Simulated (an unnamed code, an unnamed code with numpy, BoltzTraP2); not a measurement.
## CdF2: |S| of electrons against n = N_ionised, fitted and tested on a withheld row

System: CdF2, 1 Cd and 2 F in the cell, space group Fm-3m. Cell as run: a = 3.746, b = 3.746, c = 3.746 Å, angles 60.0, 60.0, 60.0°, 3 atoms. From the study “CdF2: polar coupling, polarons and model mobilities”.

Method: DFT LDA, scalar-relativistic, plane waves, PAW (unnamed code). Settings shared by all rows: cutoff 420 eV. The relaxation-time mobilities include in-scattering, computed again from the inputs after a first pass without it. The continuum model cannot tell whether a carrier traps itself on a few atoms, as holes do in many halides and oxides. Two models stand side by side: the polaron model dresses the carrier and counts polar modes alone, while the relaxation-time model keeps the bare mass and adds acoustic and impurity scattering, so their mobilities need not agree. Hellwarth's formula also reads low where kT is well under the phonon energy, by about 3kT/2ħω. These are closed-form models on parabolic, isotropic bands, good for trends.

Parabolic valleys; elastic rates added, polar scattering with in-scattering (Rode's ladder).

The table, with one value held back:

```
n = N_ionised (cm⁻³)  |S| of electrons (μV/K)
            1.000e15                      909
            1.000e16                        ?
            1.000e17                      517
            1.000e18                      329
            1.000e19                      159
            1.000e20                       52
```

Q: Choose a law, fit it, and give the withheld |S| of electrons (n = N_ionised = 1.000e16 cm⁻³).

**Law.** For a non-degenerate semiconductor the Seebeck coefficient moves by (k/e) ln 10 = 198 μV/K for each decade of carriers, a straight line in log10 n. Only rows with |S| over 200 μV/K (a picked bound, near the onset of degeneracy) and past any maximum of |S| are used. In symbols, S = c0 + c1 log10 n, with |S| of electrons in μV/K.

**Fit.** Least squares on 3 rows: the means are 16.6667 for log10 n and 585 for the value; the sums about the means are Sxx = 4.66667 and Sxy = -904. So c1 = Sxy/Sxx = -193.71 and c0 = 585 − c1 × 16.6667 = 3813.57.

```
n = N_ionised (cm⁻³)  log10 n  computed    fit  computed − fit
            1.000e15       15       909  907.9             1.1
            1.000e17       17       517  520.5            -3.5
            1.000e18       18       329  326.8             2.2
```

The slope is -194 μV/K a decade, 98 % of the non-degenerate 198.

**Prediction.** At n = N_ionised = 1.000e16 cm⁻³, log10 n = 16, so the law predicts 714.2 μV/K. The computed value is 712 μV/K, 2.2 below the prediction (0.3 % of it). The row lies between fitted rows, so this is an interpolation.

Measured cost of this study's runs, whether or not they are used above (LDA, CdF2, 3 atoms), all on 2 threads of Arm Neoverse V2, shared host:

| program | run | k-mesh | cutoff | dense mesh | runs | wall time |
| --- | --- | --- | --- | --- | --- | --- |
| unnamed code | SCF | 6×6×6 | 420 eV | – | 1 | 0.46 s |
| unnamed code | cell relaxation | 8×8×8 | 420 eV | – | 2 | 1.8 to 4 s each |
| unnamed code | SCF, dense-mesh levels and bands, from a saved state | 8×8×8 | 420 eV | 18×18×18 | 1 | 3.4 s |
| unnamed code | SCF and states at listed k-points, from a saved state | 8×8×8 | 420 eV | – | 3 | 0.9 to 2.5 s each |
| BoltzTraP2 | BoltzTraP2 interpolation and integration | – | – | 18×18×18 | 1 | 5.8 s |
| unnamed code | SCF and states at listed k-points | 6×6×6 | 420 eV | – | 4 | 0.66 to 1.4 s each |
| unnamed code | relaxation of atoms and states at listed k-points | 6×6×6 | 420 eV | – | 2 | 2.4 to 2.5 s each |
| unnamed code | DFPT phonons | 8×8×8 | 420 eV | – | 1 | 17 s |

[Launcher and loader lines and one remark on files are left out of these logs.]

[Logs are printed without paths, hosts, clocks, repeated set-up lines and the standing remarks that a program may print on its own settings, such as how far it seeks lower states.]

[Hosts, paths, dates, database ids (printed as entryN), source tags and the programs' standing remarks are cut or masked in the printed files.]
